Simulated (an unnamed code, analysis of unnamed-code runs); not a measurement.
# H centre (neutral interstitial F) in BaF2: hyperfine coupling, PBE

How near does this set-up come to the measured hyperfine coupling? Subject: H centre (neutral interstitial F) in BaF2. Set-up: PBE, 96-site cell, measured lattice, 420 eV, k: the single point 1/4 1/4 1/4 then 2x2x2 shifted 0.5 0.5 0.5. The model is a cell of 96 host atoms with 1 F put in. The isotropic coupling follows from the spin density at the nucleus, the nuclear g-factor and the total spin. The measured lattice removes the functional's error in the volume.

What was measured. 19F on the interstitial side, contact part, printed as 265 G: 742.7 MHz, by EPR (spin resonance) (quoted in “Geometry and charge distribution of H centres in the fluorite structure”, 1981, S Parker, K S Song, C R A Catlow and A M Stoneham, quoting earlier work (1974)). 19F on the lattice side, contact part, printed as 246 G: 689.4 MHz, by EPR (spin resonance) (quoted in “Geometry and charge distribution of H centres in the fluorite structure”, 1981, S Parker, K S Song, C R A Catlow and A M Stoneham, quoting earlier work (1974)). The calculation is set beside it at the end.

Main program and level: unnamed code; plane-wave PAW DFT, PBE; relaxation of all atoms of a defect supercell.

## Step 1: The structure

The cell holds 97 atoms: 32 Ba and 65 F. Its edges and angles: a = 12.400 Å, b = 12.400 Å, c = 12.400 Å, α = 90.0°, β = 90.0°, γ = 90.0°. It derives from BaF2 (space group Fm-3m). Nearest the centre at fractional (0.338, 0.338, 0.338): F97 at 0.80 Å, F12 at 1.15 Å, Ba27 at 2.53 Å, Ba16 at 2.53 Å, Ba50 at 2.53 Å, F6 at 2.72 Å, F7 at 2.72 Å, F8 at 2.72 Å.

The host's primitive cell comes from a first run (plane-wave PAW DFT, PBE; relaxation of the host's atoms at the measured cell): vectors of 4.384, 4.384 and 4.384 Å. That is 19.86 Å³ an atom. The supercell is built on it.

## Step 2: Relaxation, charge 0

Every later number rests on the structure around the defect, so the atoms are relaxed at the host's lattice first.

Input file relax/input.yaml:

```yaml
relax:
  f_tol: 0.02
  max_steps: 80
  escape_saddle: false
crystal:
  lattice:
    - [12.4002, 0.0, 0.0]
    - [0.0, 12.4002, 0.0]
    - [0.0, 0.0, 12.4002]
  atoms:
    - { symbol: Ba, position: [0.0, 0.0, 0.0] }
    - { symbol: Ba, position: [0.0, 0.25, 0.25] }
    - { symbol: Ba, position: [0.25, 0.0, 0.25] }
    - { symbol: Ba, position: [0.25, 0.25, 0.0] }
    - { symbol: F, position: [0.125, 0.125, 0.125] }
    - { symbol: F, position: [0.125, 0.375, 0.375] }
    - { symbol: F, position: [0.375, 0.125, 0.375] }
    - { symbol: F, position: [0.375, 0.375, 0.125] }
    - { symbol: F, position: [0.125, 0.125, 0.375] }
    - { symbol: F, position: [0.125, 0.375, 0.125] }
    - { symbol: F, position: [0.375, 0.125, 0.125] }
    - { symbol: F, position: [0.391298124, 0.391298124, 0.391298124] }
[... 3 atom lines left out ...]
    - { symbol: Ba, position: [0.25, 0.25, 0.5] }
    - { symbol: F, position: [0.125, 0.125, 0.625] }
[... 2 atom lines left out ...]
    - { symbol: F, position: [0.375, 0.375, 0.625] }
[... 1 atom line left out ...]
    - { symbol: F, position: [0.125, 0.375, 0.625] }
    - { symbol: F, position: [0.375, 0.125, 0.625] }
    - { symbol: F, position: [0.375, 0.375, 0.875] }
[... 2 atom lines left out ...]
    - { symbol: Ba, position: [0.25, 0.5, 0.25] }
[... 1 atom line left out ...]
    - { symbol: F, position: [0.125, 0.625, 0.125] }
[... 1 atom line left out ...]
    - { symbol: F, position: [0.375, 0.625, 0.375] }
[... 1 atom line left out ...]
    - { symbol: F, position: [0.125, 0.625, 0.375] }
[... 1 atom line left out ...]
    - { symbol: F, position: [0.375, 0.625, 0.125] }
[... 1 atom line left out ...]
    - { symbol: Ba, position: [0.0, 0.5, 0.5] }
[... 1 atom line left out ...]
    - { symbol: Ba, position: [0.25, 0.5, 0.75] }
    - { symbol: Ba, position: [0.25, 0.75, 0.5] }
    - { symbol: F, position: [0.125, 0.625, 0.625] }
[... 5 atom lines left out ...]
    - { symbol: F, position: [0.375, 0.625, 0.625] }
[... 2 atom lines left out ...]
    - { symbol: Ba, position: [0.5, 0.25, 0.25] }
[... 2 atom lines left out ...]
    - { symbol: F, position: [0.625, 0.125, 0.125] }
    - { symbol: F, position: [0.625, 0.375, 0.375] }
[... 2 atom lines left out ...]
    - { symbol: F, position: [0.625, 0.125, 0.375] }
    - { symbol: F, position: [0.625, 0.375, 0.125] }
[... 1 atom line left out ...]
    - { symbol: F, position: [0.875, 0.375, 0.375] }
    - { symbol: Ba, position: [0.5, 0.0, 0.5] }
    - { symbol: Ba, position: [0.5, 0.25, 0.75] }
[... 1 atom line left out ...]
    - { symbol: Ba, position: [0.75, 0.25, 0.5] }
    - { symbol: F, position: [0.625, 0.125, 0.625] }
[... 4 atom lines left out ...]
    - { symbol: F, position: [0.625, 0.375, 0.625] }
[... 2 atom lines left out ...]
    - { symbol: Ba, position: [0.5, 0.5, 0.0] }
    - { symbol: Ba, position: [0.5, 0.75, 0.25] }
    - { symbol: Ba, position: [0.75, 0.5, 0.25] }
[... 1 atom line left out ...]
    - { symbol: F, position: [0.625, 0.625, 0.125] }
[... 3 atom lines left out ...]
    - { symbol: F, position: [0.625, 0.625, 0.375] }
[... 3 atom lines left out ...]
    - { symbol: Ba, position: [0.5, 0.5, 0.5] }
[... 11 atom lines left out ...]
    - { symbol: F, position: [0.300504, 0.300504, 0.300504] }
basis:
  ecutwfc: 420
  xc_grid: 2
hamiltonian:
  xc: pbe
kpoints:
  mp_grid: { grid: [1, 1, 1], shift: [0.25, 0.25, 0.25] }
magnetization:
  spin_polarized: true
  initial_magnetization: 1
  spin_locking: { lock_magnetization: hard }
scf:
  occupations: { method: fermi_dirac, width: 0.01 }
  max_iter: 120
output:
  forces: true
checkpoint:
  write: "../relax.run"
  compress: false
  write_wavefunctions: true
  write_every: 100000
```

Launch:

```console
> dft run input.yaml --threads 4 --pin off --max-ram 7536MiB --backend cpu --events-out ev --progress --plain --runs-dir out
```

Numbers of over 12 decimals in the logs are rounded to 6 here.

The log of the run:

```text
[... repeated set-up lines and file paths are left out, and long positions are rounded to six places ...]
Engine: dft, aarch64-unknown-linux-gnu
Pseudopotentials: kind: paw
Pseudopotential: Ba, paw, valence charge 10, recommended cutoff 420 eV (normal), Ba.paw
Pseudopotential: F, paw, valence charge 7, recommended cutoff 420 eV (normal), F.paw
Functional definition: PBE
  parameter kappa = 0.804
  parameter beta = 0.066725
  exchange = pbe_x(kappa = kappa, mu = beta*pi^2/3)
  correlation = pbe_c(beta = beta)
Crystal: 97 atoms, lattice volume = 1906.716 Å³
Basis set: ecut = 420 eV, 37385 PW (Γ), exchange–correlation on 180×180×180 points (8 copies of the dense FFT grid, shifted against one another)
Bands: 485, of which v1, the nominal top of the filled ones, is band 388 counted from 1 (387 counted from 0)
Symmetry: 6 space group operations
Space group: R3m (ITA 160), of the structure as read, at distance tolerance 1.2e-4 Å
Magnetic group: BNS 160.65 (UNI 1295), of the structure as read, at distance tolerance 1.2e-4 Å
k-points: 1
Non-local potential: Ba, projectors of the file, l = 0: 3, l = 1: 2, l = 2: 2, l = 3: 2
Non-local potential: F, projectors of the file, l = 0: 2, l = 1: 2, l = 2: 1
PAW form: soft (Blöchl's): semilocal exchange-correlation on the pseudo side does not see the compensation charge
PAW one-centre angular grid: Ba, 194 points (default); XC on 64 Gauss nodes
PAW one-centre angular grid: F, 110 points (default); XC on 64 Gauss nodes
Initial density: superposition of atomic densities (chi_scale 0.1, normalization cell, long waves kept (reshape's long-wave potential 0.34 eV rms))
Starting moments: Σ|m| = 1 μB on 97 of 97 sites
Initial wavefunctions: pseudopotential atomic-orbital guess
Functional: x = pbe(κ = 0.804, μ = 0.219515), c = pbe(β = 0.066725)
SCF iter   1: F=—  HF=-243215.608298 eV  |F-HF|=—  |Δ(HF+E_count)|=         —  Δρ=7.26e-2 (↑7.05e-2 ↓7.26e-2)  dr2=3.59e2  dr2_m=8.12e-1  M=1.000 μB ∫|m|=1.092 μB  β_m=0.30  ethr=3.10e-3  ⟨swp⟩=7.0  Hψ=4823  notcnv=0  defer=140
preconditioner: auto → Resta (q_TF=auto, 2.348 Å⁻¹)  ε∞=4.7  [insulator: Δε(μ)=0.409 eV  Ē_g=10.718 eV  σ=0.010 eV  W_gap=1.00  n_scr=436 (ndim 8)  ℏωp=20.5 eV  f_vac=0.000  D(μ)=0.00/eV (n_scr^D=0)  ε∞_Penn≈4.7]
spin=Collinear: Resta preconditioning applied to the charge; magnetization (m = ρ↑ − ρ↓) channel mixes plain (no charge-response kernel on spin).
SCF iter   2: F=—  HF=-243139.133051 eV  |F-HF|=—  |Δ(HF+E_count)|=    7.65e1  Δρ=2.12e-2 (↑1.91e-2 ↓2.12e-2)  dr2=5.40e1  dr2_m=7.10e-1  M=1.000 μB ∫|m|=1.107 μB  β_m=0.36  ethr=3.10e-3  ⟨swp⟩=4.0  Hψ=2263  notcnv=0  defer=177
SCF iter   3: F=—  HF=-243127.113828 eV  |F-HF|=—  |Δ(HF+E_count)|=    1.20e1  Δρ=1.17e-2 (↑1.08e-2 ↓1.17e-2)  dr2=1.91e1  dr2_m=2.67e-1  M=1.000 μB ∫|m|=1.096 μB  β_m=0.68  ethr=3.10e-3  ⟨swp⟩=3.0  Hψ=1524  notcnv=0  defer=186
SCF iter   4: F=—  HF=-243121.704204 eV  |F-HF|=—  |Δ(HF+E_count)|=    5.41e0  Δρ=1.37e-2 (↑5.06e-3 ↓1.37e-2)  dr2=4.83e0  dr2_m=4.65e-1  M=1.000 μB ∫|m|=1.102 μB  β_m=0.59  ethr=2.47e-3  ⟨swp⟩=4.5  Hψ=1918  notcnv=0  defer=186
SCF iter   5: F=—  HF=-243121.188721 eV  |F-HF|=—  |Δ(HF+E_count)|=   5.15e-1  Δρ=3.17e-3 (↑2.52e-3 ↓3.17e-3)  dr2=6.26e-1  dr2_m=1.01e-2  M=1.000 μB ∫|m|=1.098 μB  β_m=0.69  ethr=6.23e-4  ⟨swp⟩=3.0  Hψ=1871  notcnv=0  defer=186
SCF iter   6: F=—  HF=-243121.502648 eV  |F-HF|=—  |Δ(HF+E_count)|=   3.14e-1  Δρ=1.26e-3 (↑1.13e-3 ↓1.26e-3)  dr2=1.12e-1  dr2_m=5.51e-4  M=1.000 μB ∫|m|=1.100 μB  β_m=0.72  ethr=8.08e-5  ⟨swp⟩=4.0  Hψ=1881  notcnv=0  defer=186
SCF iter   7: F=—  HF=-243121.601755 eV  |F-HF|=—  |Δ(HF+E_count)|=   9.91e-2  Δρ=8.39e-4 (↑5.93e-4 ↓8.39e-4)  dr2=2.92e-2  dr2_m=8.48e-4  M=1.000 μB ∫|m|=1.098 μB  β_m=0.68  ethr=1.45e-5  ⟨swp⟩=5.5  Hψ=1591  notcnv=0  defer=186
SCF iter   8: F=—  HF=-243121.630237 eV  |F-HF|=—  |Δ(HF+E_count)|=   2.85e-2  Δρ=2.17e-4 (↑1.61e-4 ↓2.17e-4)  dr2=2.30e-3  dr2_m=6.87e-5  M=1.000 μB ∫|m|=1.098 μB  β_m=0.84  ethr=3.76e-6  ⟨swp⟩=4.0  Hψ=1913  notcnv=0  defer=186
SCF iter   9: F=—  HF=-243121.641931 eV  |F-HF|=—  |Δ(HF+E_count)|=   1.17e-2  Δρ=1.83e-4 (↑1.23e-4 ↓1.83e-4)  dr2=1.19e-3  dr2_m=3.64e-5  M=1.000 μB ∫|m|=1.098 μB  β_m=0.68  ethr=2.97e-7  ⟨swp⟩=3.0  Hψ=1576  notcnv=0  defer=186
SCF iter  10: F=—  HF=-243121.642098 eV  |F-HF|=—  |Δ(HF+E_count)|=   1.67e-4  Δρ=2.87e-5 (↑2.22e-5 ↓2.87e-5)  dr2=3.22e-5  dr2_m=1.25e-6  M=1.000 μB ∫|m|=1.098 μB  β_m=0.80  ethr=1.54e-7  ⟨swp⟩=2.0  Hψ=1536  notcnv=0  defer=186
SCF iter  11: F=—  HF=-243121.642255 eV  |F-HF|=—  |Δ(HF+E_count)|=   1.56e-4  Δρ=1.53e-5 (↑1.35e-5 ↓1.53e-5)  dr2=9.88e-6  dr2_m=1.46e-7  M=1.000 μB ∫|m|=1.098 μB  β_m=0.74  ethr=1.29e-9  ⟨swp⟩=4.0  Hψ=2790  notcnv=0
SCF iter  12: F=-243121.642268 eV  HF=-243121.642267 eV  |F-HF|=9.84e-7  |Δ(HF+E_count)|=   1.20e-5  Δρ=9.38e-6 (↑6.47e-6 ↓9.38e-6)  dr2=3.03e-6  dr2_m=1.54e-7  M=1.000 μB ∫|m|=1.098 μB  ethr=1.27e-9  ⟨swp⟩=2.0  Hψ=2679  notcnv=0
SCF 1 converged in 12 iterations: F = -243121.642268 eV  dr2 = 3.03e-6
  greatest PAW one-centre occupation: 0.956 electrons in one spin orbital (limit 2), on the Ba atom at site 84 (counted from 0), in its partial waves of l = 0
relax step   1: F+E_penalty+E_count = -243121.64226770 eV  Δ(F+E_penalty+E_count) = +0.000e0 eV  max|allowed force component| = 9.012e-1 eV/Å  Δτ_max = 0.0000 Å  (12 SCF iters, dr2 threshold 1.00e-5 eV, accepted)
[... the SCF cycles and remarks between the steps are left out from here to the last step ...]
relax step   2: F+E_penalty+E_count = -243121.85209188 eV  Δ(F+E_penalty+E_count) = -2.098e-1 eV  max|allowed force component| = 4.254e-1 eV/Å  Δτ_max = 0.1990 Å  (7 SCF iters, dr2 threshold 5.08e-5 eV, accepted)
relax step   3: F+E_penalty+E_count = -243122.07390243 eV  Δ(F+E_penalty+E_count) = -2.218e-1 eV  max|allowed force component| = 8.862e-2 eV/Å  Δτ_max = 0.2000 Å  (9 SCF iters, dr2 threshold 1.13e-5 eV, accepted)
relax step   4: F+E_penalty+E_count = -243122.09938637 eV  Δ(F+E_penalty+E_count) = -2.548e-2 eV  max|allowed force component| = 5.755e-2 eV/Å  Δτ_max = 0.2000 Å  (11 SCF iters, dr2 threshold 4.91e-7 eV, accepted)
relax step   5: F+E_penalty+E_count = -243122.10213920 eV  Δ(F+E_penalty+E_count) = -2.753e-3 eV  max|allowed force component| = 5.457e-2 eV/Å  Δτ_max = 0.0211 Å  (9 SCF iters, accepted)
relax step   6: F+E_penalty+E_count = -243122.10464818 eV  Δ(F+E_penalty+E_count) = -2.509e-3 eV  max|allowed force component| = 3.514e-2 eV/Å  Δτ_max = 0.0440 Å  (9 SCF iters, dr2 threshold 1.26e-6 eV, accepted)
relax step   7: F+E_penalty+E_count = -243122.10665464 eV  Δ(F+E_penalty+E_count) = -2.006e-3 eV  max|allowed force component| = 1.248e-2 eV/Å  Δτ_max = 0.0157 Å  (8 SCF iters, dr2 threshold 5.12e-7 eV, accepted)
iter 1 solved again at ethr=9.77e-12 eV; its pass at ethr=3.10e-3 eV (dr2=7.57e-8 eV) is discarded
SCF iter   1: F=—  HF=-243122.106655 eV  |F-HF|=—  |Δ(HF+E_count)|=         —  Δρ=1.43e-6 (↑9.37e-7 ↓1.43e-6)  dr2=7.54e-8  dr2_m=4.06e-9  M=1.000 μB ∫|m|=1.097 μB  β_m=0.30  ethr=9.77e-12  ⟨swp⟩=1.0  Hψ=2692  notcnv=0  defer=186
SCF iter   2: F=-243122.106655 eV  HF=-243122.106655 eV  |F-HF|=1.23e-8  |Δ(HF+E_count)|=   1.05e-9  Δρ=6.42e-7 (↑4.91e-7 ↓6.42e-7)  dr2=2.01e-8  dr2_m=1.12e-9  M=1.000 μB ∫|m|=1.097 μB  ethr=9.73e-12  ⟨swp⟩=3.0  Hψ=2440  notcnv=0
SCF 8 converged in 2 iterations: F = -243122.106655 eV  dr2 = 2.01e-8
relax step   8: F+E_penalty+E_count = -243122.10665467 eV  Δ(F+E_penalty+E_count) = -3.353e-8 eV  max|allowed force component| = 1.248e-2 eV/Å  Δτ_max = 0.0000 Å  (2 SCF iters, accepted)
NSCF: frozen V_eff on 1 k-points
the band table was solved once a step of the walk had ended and its energy, with any forces and stress, was formed, with the checks that follow a solve (3583 applications of the Hamiltonian). They found nothing against the state; [...]
SCF converged after 2 iterations
Magnetization: 1.0000 μB (388.0000 up, 387.0000 down)
Absolute magnetization: 1.0985 μB (∫|ρ↑−ρ↓|, with the PAW one-centre terms)
Spin contamination: 0.0022 ħ² per cell (⟨S²⟩ above its minimum at these occupations)
Per-site moments (μB) at R_I (Å): [(0.000724592, 1.106743), (-0.000266516, 1.104928), (-0.000266516, 1.104928), [... 94 left out ...]
Free energy (F): -243122.106655 eV
Harris-Foulkes:  -243122.106655 eV  (|F-HF|=1.23e-8)
Internal energy: -243122.106652 eV  (E = F + TS)
E sigma→0 (E₀):  -243122.106653 eV
Entropy (-TS):   -0.000003 eV (-0.000 meV/atom)
Fermi energy:    3.376914 (↑ 6.796571, ↓ 3.376773) eV
--- Per-component energies (eV) ---
  E_band       = -3259.335160
  E_kinetic    = 18884.852037
  E_local      = -50160.259824  (includes V_loc(G=0)·N_el)
  E_nonlocal   = 6587.868427
  E_hartree    = 18969.884888
  E_xc         = -10642.117412
  E_vxc        = -11083.631717  (∫ρ·V_xc dr)
  E_paw        = -180250.787060  (= ΣΔE_a)
  E_vpaw       = -5428.068498  (= ΣTr[D̂ρ^β])
  E_aug_tail   = 0.134238  (compensation charges beyond the density's cutoff)
  E_ewald      = -46511.681945
  E_smearing   = -0.000003  (= −TS)
  E_closure    = 0.000000  (closes the sum)
  Σ components = -243122.106655   (vs F -243122.106655, Δ=0.00e0)
--- Forces (eV/Å), atoms counted from 1 ---
  atom   1  Ba     0.00309127     0.00309127     0.00309127
  atom   2  Ba    -0.00624002    -0.00801503    -0.00801503
  [... 3 atoms left out ...]
  atom   6  F      0.01247744    -0.00482238    -0.00482238
  atom   7  F     -0.00482238     0.01247744    -0.00482238
  atom   8  F     -0.00482238    -0.00482238     0.01247744
  [... 3 atoms left out ...]
  atom  12  F      0.00437009     0.00437009     0.00437009
  [... 3 atoms left out ...]
  atom  16  Ba    -0.01098741    -0.01098741     0.01124937
  [... 10 atoms left out ...]
  atom  27  Ba    -0.01098741     0.01124937    -0.01098741
  [... 3 atoms left out ...]
  atom  31  F      0.00114176    -0.00612208     0.00114176
  [... 18 atoms left out ...]
  atom  50  Ba     0.01124937    -0.01098741    -0.01098741
  [... 34 atoms left out ...]
  atom  85  Ba     0.00407757     0.00407757     0.00407757
  [... 11 atoms left out ...]
  atom  97  F     -0.00037812    -0.00037812    -0.00037812
  max |Σ_I F_I| component: 3.02e-5 eV/Å
--- Band table (eV) ---
  k-point 0 ↑: bands = ["-19.8069", "-19.7542", "-19.7049", "-19.7049", [... 477 left out ...] "13.2370", "13.2694", "13.2694", "13.3010"]
  k-point 0 ↓: bands = ["-19.7981", "-19.7483", "-19.7048", "-19.7048", [... 477 left out ...] "13.2418", "13.2708", "13.2708", "13.3047"]
--- Relaxed structure (8 steps of the walk, 8 accepted, 0 SCFs on fresh bases) ---
  F+E_penalty+E_count = -243122.10665467 eV   max|allowed force component| = 1.248e-2 eV/Å
  atoms:
    - { symbol: Ba, position: [0.001497, 0.001497, 0.001497] }
    - { symbol: Ba, position: [0.002412, 0.252417, 0.252417] }
    [... 3 atoms left out ...]
    - { symbol: F, position: [0.117160, 0.381828, 0.381828] }
    - { symbol: F, position: [0.381828, 0.117160, 0.381828] }
    - { symbol: F, position: [0.381828, 0.381828, 0.117160] }
    [... 3 atoms left out ...]
    - { symbol: F, position: [0.374326, 0.374326, 0.374326] }
    [... 3 atoms left out ...]
    - { symbol: Ba, position: [0.246604, 0.246604, 0.499634] }
    [... 10 atoms left out ...]
    - { symbol: Ba, position: [0.246604, 0.499634, 0.246604] }
    [... 3 atoms left out ...]
    - { symbol: F, position: [0.374997, 0.619978, 0.374997] }
    [... 18 atoms left out ...]
    - { symbol: Ba, position: [0.499634, 0.246604, 0.246604] }
    [... 34 atoms left out ...]
    - { symbol: Ba, position: [0.502737, 0.502737, 0.502737] }
    [... 11 atoms left out ...]
    - { symbol: F, position: [0.274151, 0.274151, 0.274151] }
```

The job ended after 18 min (4 threads of Arm Neoverse V1, shared host; peak memory 5.5 GiB).

[end of part 1 of 2]

[Logs are printed without paths, hosts, clocks, repeated set-up lines and the standing remarks that a program may print on its own settings, such as how far it seeks lower states.]

[Hosts, paths, dates, database ids (printed as entryN), source tags and the programs' standing remarks are cut or masked in the printed files.]

[For some hosts the program warned that the k-mesh of the response run may be too coarse for force constants and the static dielectric constant; such warnings are not shown here.]
